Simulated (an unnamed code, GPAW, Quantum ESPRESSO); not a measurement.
# Bands by layer and vacuum level of monolayer GeS2, part 4 of 8

How far below the vacuum do the levels of monolayer GeS2 lie, and where along the normal do they sit?

unnamed code, Quantum ESPRESSO 7.5 and GPAW 26.7.0; DFT, LDA, plane-wave PAW, default files, scalar-relativistic (the session's first sound run).

So far, gap on the k-mesh (eV): step 2 (the crystal that the slab is cut from) 0.898.

## (5) With PBEsol

This step: DFT, PBEsol, plane-wave PAW, default files, scalar-relativistic (unnamed code).

The run is repeated with PBEsol on the same cell, to see how much the levels hang on the functional.

Contents of input.yaml:

```yaml
crystal:
  lattice:
    - [3.3937963698, 0.0, 0.0]
    - [0.0, 3.3937963698, 0.0]
    - [0.0, 0.0, 17.8099715351]
  atoms:
    - { symbol: S, position: [0.5, 0.0, 0.5796103854] }
    - { symbol: Ge, position: [0.0, 0.0, 0.5] }
    - { symbol: S, position: [0.0, 0.5, 0.4203896146] }
kpoints:
  mp_grid: { grid: [8, 8, 1] }
scf:
  occupations: { method: fermi_dirac, width: 0.02 }
  n_extra_bands: 8
hamiltonian:
  xc: pbesol
  pseudopotentials: { kind: paw }
output:
  forces: true
  write_potential: true
  volumetric_format: []
  eigenstates:
    kpoints:
      - [0.5, 0.5, 0.0]
      - [0.475, 0.475, 0.0]
      - [0.45, 0.45, 0.0]
      - [0.425, 0.425, 0.0]
      - [0.4, 0.4, 0.0]
      - [0.375, 0.375, 0.0]
      # [... 40 more points ...]
      - [0.5, 0.42857143, 0.0]
      - [0.5, 0.46428571, 0.0]
    e_range: [-8.0, 6.0]
    unfold:
      supercell_matrix: [[1, 0, 0], [0, 1, 0], [0, 0, 1]]
      layers:
        axis: 3
        edges: [0.195796, 0.440292, 0.466311, 0.533689, 0.559708, 0.804204]
```

Command:

```bash
$ dft run input.yaml --threads 4 --pin off --max-ram 12288MiB --backend cpu --events-out ev --progress --plain --runs-dir out
```

Numbers of over 12 decimals in the logs are rounded to 6 here.

Log:

```text
[...]
Crystal: 3 atoms, lattice volume = 205.133 Å³
Basis set: ecut = 420 eV, 4031 PW (Γ), exchange–correlation on 48×48×240 points (8 copies of the dense FFT grid, shifted against one another)
Bands: 21, of which v1, the nominal top of the filled ones, is band 13 counted from 1 (12 counted from 0)
Symmetry: 8 space group operations
[...]
k-points: 15 of 64
[...]
SCF iter   1: F=—  HF=-6024.108094 eV  |F-HF|=—  |Δ(HF+E_count)|=         —  Δρ=2.18e-3  dr2=1.56e-2  ethr=1.77e-3  ⟨swp⟩=6.9  Hψ=1903  notcnv=0  defer=2
[...]
SCF iter   6: F=-6024.104069 eV  HF=-6024.104069 eV  |F-HF|=3.48e-7  |Δ(HF+E_count)|=   2.60e-7  Δρ=8.49e-6  dr2=9.67e-8  ethr=3.85e-10  ⟨swp⟩=16.1  Hψ=2728  notcnv=0
SCF 1 converged in 6 iterations: F = -6024.104069 eV  dr2 = 9.67e-8
[...]
WARN: The input density's exchange-correlation potential varies sharply where the density is thin. Do not read a vacuum level from v_tot or v_xc, or from such a field of the output density. On a cell that repeats whose density bears no net charge and no dipole along the vacuum's axis use v_es (v_loc + v_h of the components); under efield.dipole_correction with no amplitude use v_es + v_field, which holds any external [...]
SCF converged after 6 iterations
Free energy (F): -6024.104069 eV
[...]
Internal energy: -6024.104069 eV  (E = F + TS)
E sigma→0 (E₀):  -6024.104069 eV
Fermi energy:    -1.017076 eV
[...]
--- Forces (eV/Å), atoms counted from 1 ---
  atom   1  S      0.00000000     0.00000000     0.30454914
  atom   2  Ge    -0.00000000     0.00000000     0.00000000
  atom   3  S     -0.00000000     0.00000000    -0.30454914
  max |Σ_I F_I| component: 8.08e-28 eV/Å
--- Band table (eV; the first three rows and the last of 15) ---
  k-point 0: bands = [... 9 lower, -5.0266, -4.2815, -2.2906, -2.2906, -0.2320, 0.1015, 3.0308, 3.4276, ... 4 higher]
  k-point 1: bands = [... 9 lower, -4.9479, -4.2859, -2.8406, -2.2294, -0.0214, 1.1141, 3.0738, 3.4000, ... 4 higher]
  k-point 2: bands = [... 9 lower, -4.7468, -4.6942, -3.5299, -2.0719, 0.1120, 2.0323, 3.1002, 3.7841, ... 4 higher]
  k-point 14: bands = [... 9 lower, -5.3560, -5.3560, -5.1247, -3.9328, -0.0007, 1.0757, 1.0757, 4.4341, ... 4 higher]
```

It took 3.7 s on 4 threads of Intel Xeon Platinum 8375C at 2.90GHz (Ice Lake), shared host; peak memory 0.58 GiB; 14 s of CPU time.

Numbers from this step:

| Item | Value |
| --- | --- |
| free energy | -6024.1041 eV |
| Fermi energy | -1.017 eV |
| gap on the k-mesh | 1.585 eV |
| ionisation potential, upper face | 5.446 eV |
| upper vacuum level less the lowest empty level (Kohn–Sham affinity) | 3.861 eV |
| ionisation potential, lower face | 5.446 eV |

A(k,E), total over k along the path and E. Zero: valence-band maximum.

Values in eV⁻¹, 12 rows by 16 columns, each cell a mean:
```
0.13 0.50 1.58 1.48 1.06 0.24 0.20 0.21 0.86 0.92 0.96 0.90 0.99 1.45 0.49 0.13
1.71 1.46 0.57 0.92 1.00 0.81 0.15 0.49 0.38 0.20 0.14 0.12 0.25 0.51 1.47 1.71
0.97 0.91 0.73 0.13 0.15 1.10 1.41 1.22 0.87 0.86 0.82 0.83 0.82 0.85 0.90 0.97
0.22 0.16 0.07 0.05 0.06 0.14 0.56 0.37 0.19 0.18 0.23 0.21 0.08 0.08 0.15 0.22
0.06 0.05 0.05 0.06 0.09 0.20 0.40 0.36 0.47 0.72 0.84 0.82 0.24 0.06 0.05 0.06
0.07 0.09 0.18 0.55 1.09 1.68 1.60 1.56 0.82 0.35 0.21 0.22 0.77 0.40 0.09 0.07
0.74 0.90 1.00 1.22 0.93 0.35 0.27 0.33 0.85 0.92 0.62 0.39 0.36 0.77 0.91 0.74
0.78 1.06 1.11 1.04 0.95 0.98 1.38 1.36 1.60 1.45 1.46 1.65 1.26 1.13 1.11 0.78
2.33 1.77 1.27 0.59 0.80 1.64 1.41 1.28 0.45 0.63 0.92 0.95 1.15 0.85 1.48 2.32
0.21 0.30 0.57 1.07 1.17 0.27 0.10 0.24 0.86 0.79 0.68 0.64 1.08 1.45 0.54 0.22
0.88 0.88 0.88 0.57 0.14 0.11 0.12 0.12 0.14 0.24 0.35 0.40 0.23 0.44 0.88 0.88
0.12 0.11 0.08 0.08 0.69 0.86 0.86 0.86 0.68 0.06 0.04 0.04 0.04 0.05 0.09 0.11
```
Columns: k along the path (Å⁻¹) from 0 to 3.16; rows upwards: E (eV) from -6.9 to 4.41.

Peaks of A(k,E) at the labelled points: for each region the eleven nearest the zero at most, each over 6 % of that point's highest, and the highest may be left out; weight and spread sum the levels within three half widths or 0.3 eV, so near peaks share levels. Peaks of the spectral function, the first 40 of 53 rows:

| point | weight on | E (eV) | A (1/eV) | weight near the peak | rms spread of levels (eV) |
| --- | --- | --- | --- | --- | --- |
| M | total | -5.66 | 2.15 | 1 | 0 |
| M | total | -3.52 | 4.923 | 3 | 0.109 |
| M | total | -2.12 | 2.212 | 1 | 0 |
| M | total | 1.82 | 2.214 | 1 | 0 |
| M | total | 2.9 | 4.284 | 2 | 0 |
| M | top | -5.66 | 0.655 | 0.305 | 0 |
| M | top | -3.52 | 1.332 | 0.83 | 0.111 |
| M | top | -2.12 | 0.844 | 0.386 | 0 |
| M | top | 1.82 | 0.786 | 0.359 | 0 |
| M | top | 2.9 | 1.12 | 0.521 | 0 |
| M | middle | -5.66 | 0.212 | 0.096 | 0 |
| M | middle | -3.54 | 1.522 | 0.836 | 0.093 |
| M | middle | -2.12 | 0.108 | 0.04 | 0 |
| M | middle | 1.82 | 0.529 | 0.241 | 0 |
| M | middle | 2.9 | 0.853 | 0.397 | 0 |
| Γ | total | -6.38 | 2.134 | 1 | 0 |
| Γ | total | -3.2 | 4.337 | 2 | 0 |
| Γ | total | -2.46 | 2.321 | 1 | 0 |
| Γ | total | -0.48 | 4.289 | 2 | 0 |
| Γ | total | 1.6 | 2.534 | 2 | 0.167 |
| Γ | total | 1.9 | 2.527 | 2 | 0.167 |
| Γ | top | -6.38 | 0.686 | 0.322 | 0 |
| Γ | top | -3.2 | 1.054 | 0.482 | 0 |
| Γ | top | -2.46 | 0.71 | 0.311 | 0 |
| Γ | top | -0.48 | 1.557 | 0.729 | 0 |
| Γ | top | 1.6 | 0.533 | 0.399 | 0.166 |
| Γ | top | 1.9 | 0.487 | 0.399 | 0.166 |
| Γ | middle | -6.38 | 0.602 | 0.283 | 0 |
| Γ | middle | -3.2 | 1.093 | 0.508 | 0 |
| Γ | middle | -2.46 | 0.402 | 0.168 | 0 |
| Γ | middle | -0.48 | 0.297 | 0.135 | 0 |
| Γ | middle | 1.6 | 0.615 | 0.518 | 0.166 |
| Γ | middle | 1.9 | 0.686 | 0.518 | 0.166 |
| X | total | -5.02 | 2.159 | 1 | 0 |
| X | total | -3.4 | 2.262 | 1 | 0 |
| X | total | -2.6 | 2.637 | 2 | 0.153 |
| X | total | -2.32 | 2.606 | 2 | 0.153 |
| X | total | 0 | 2.165 | 1 | 0 |
| X | total | 1.8 | 2.156 | 1 | 0 |
| X | total | 4.28 | 2.402 | 1 | 0 |

From the valence-band maximum. Planar mean, electrostatic potential against z:

z (Å), planar mean, electrostatic potential (eV) and a bar from the least value:
```
      0.0       5.45 ##############################
      0.5       5.45 ##############################
      1.0       5.45 ##############################
      1.5       5.45 ##############################
      2.0       5.45 ##############################
      2.5       5.45 ##############################
      3.0       5.45 ##############################
      3.5       5.45 ##############################
      4.0       5.45 ##############################
      4.5       5.44 ##############################
      5.0       5.43 ##############################
      5.5       5.38 ##############################
      6.0       5.11 #############################
      6.5       3.76 ##########################
      7.0      -1.70 #############
      7.5      -4.88 #####
      8.0      -4.64 ######
      8.5      -5.60 ###
      9.0      -6.98 
      9.5      -4.64 ######
     10.0      -5.05 #####
     10.5      -4.26 #######
     11.0       0.84 ###################
     11.5       4.52 ############################
     12.0       5.27 ##############################
     12.5       5.41 ##############################
     13.0       5.44 ##############################
     13.5       5.44 ##############################
     14.0       5.45 ##############################
     14.5       5.45 ##############################
     15.0       5.45 ##############################
     15.5       5.45 ##############################
     16.0       5.45 ##############################
     16.5       5.45 ##############################
     17.0       5.45 ##############################
     17.5       5.45 ##############################
```

Levels are drawn here with a half width of 0.15 eV, so heights of A(k,E) don't compare between steps with other widths.

The two runs compared:

| quantity | this run | base run | difference |
| --- | --- | --- | --- |
| ionisation potential, upper face (eV) | 5.4461 | 5.5998 | -0.154 |
| upper vacuum level less the lowest empty level (Kohn–Sham affinity) (eV) | 3.8614 | 4.1388 | -0.277 |
| gap on the k-mesh (eV) | 1.5847 | 1.4610 | 0.124 |

The two runs differ clearly in the gap on the k-mesh: 1.58 eV against 1.46 eV.

(Part 4 of 8 ends here.)

[Logs are printed without paths, hosts, clocks, repeated set-up lines and the standing remarks that a program may print on its own settings, such as how far it seeks lower states.]

[Hosts, paths, dates, database ids (printed as entryN), source tags and the programs' standing remarks are cut or masked in the printed files.]

[Maps of the electrostatic potential energy from the unnamed code leave out the sawtooth potential of an applied field or a dipole correction, so their vacuum need not be flat; work functions include it.]
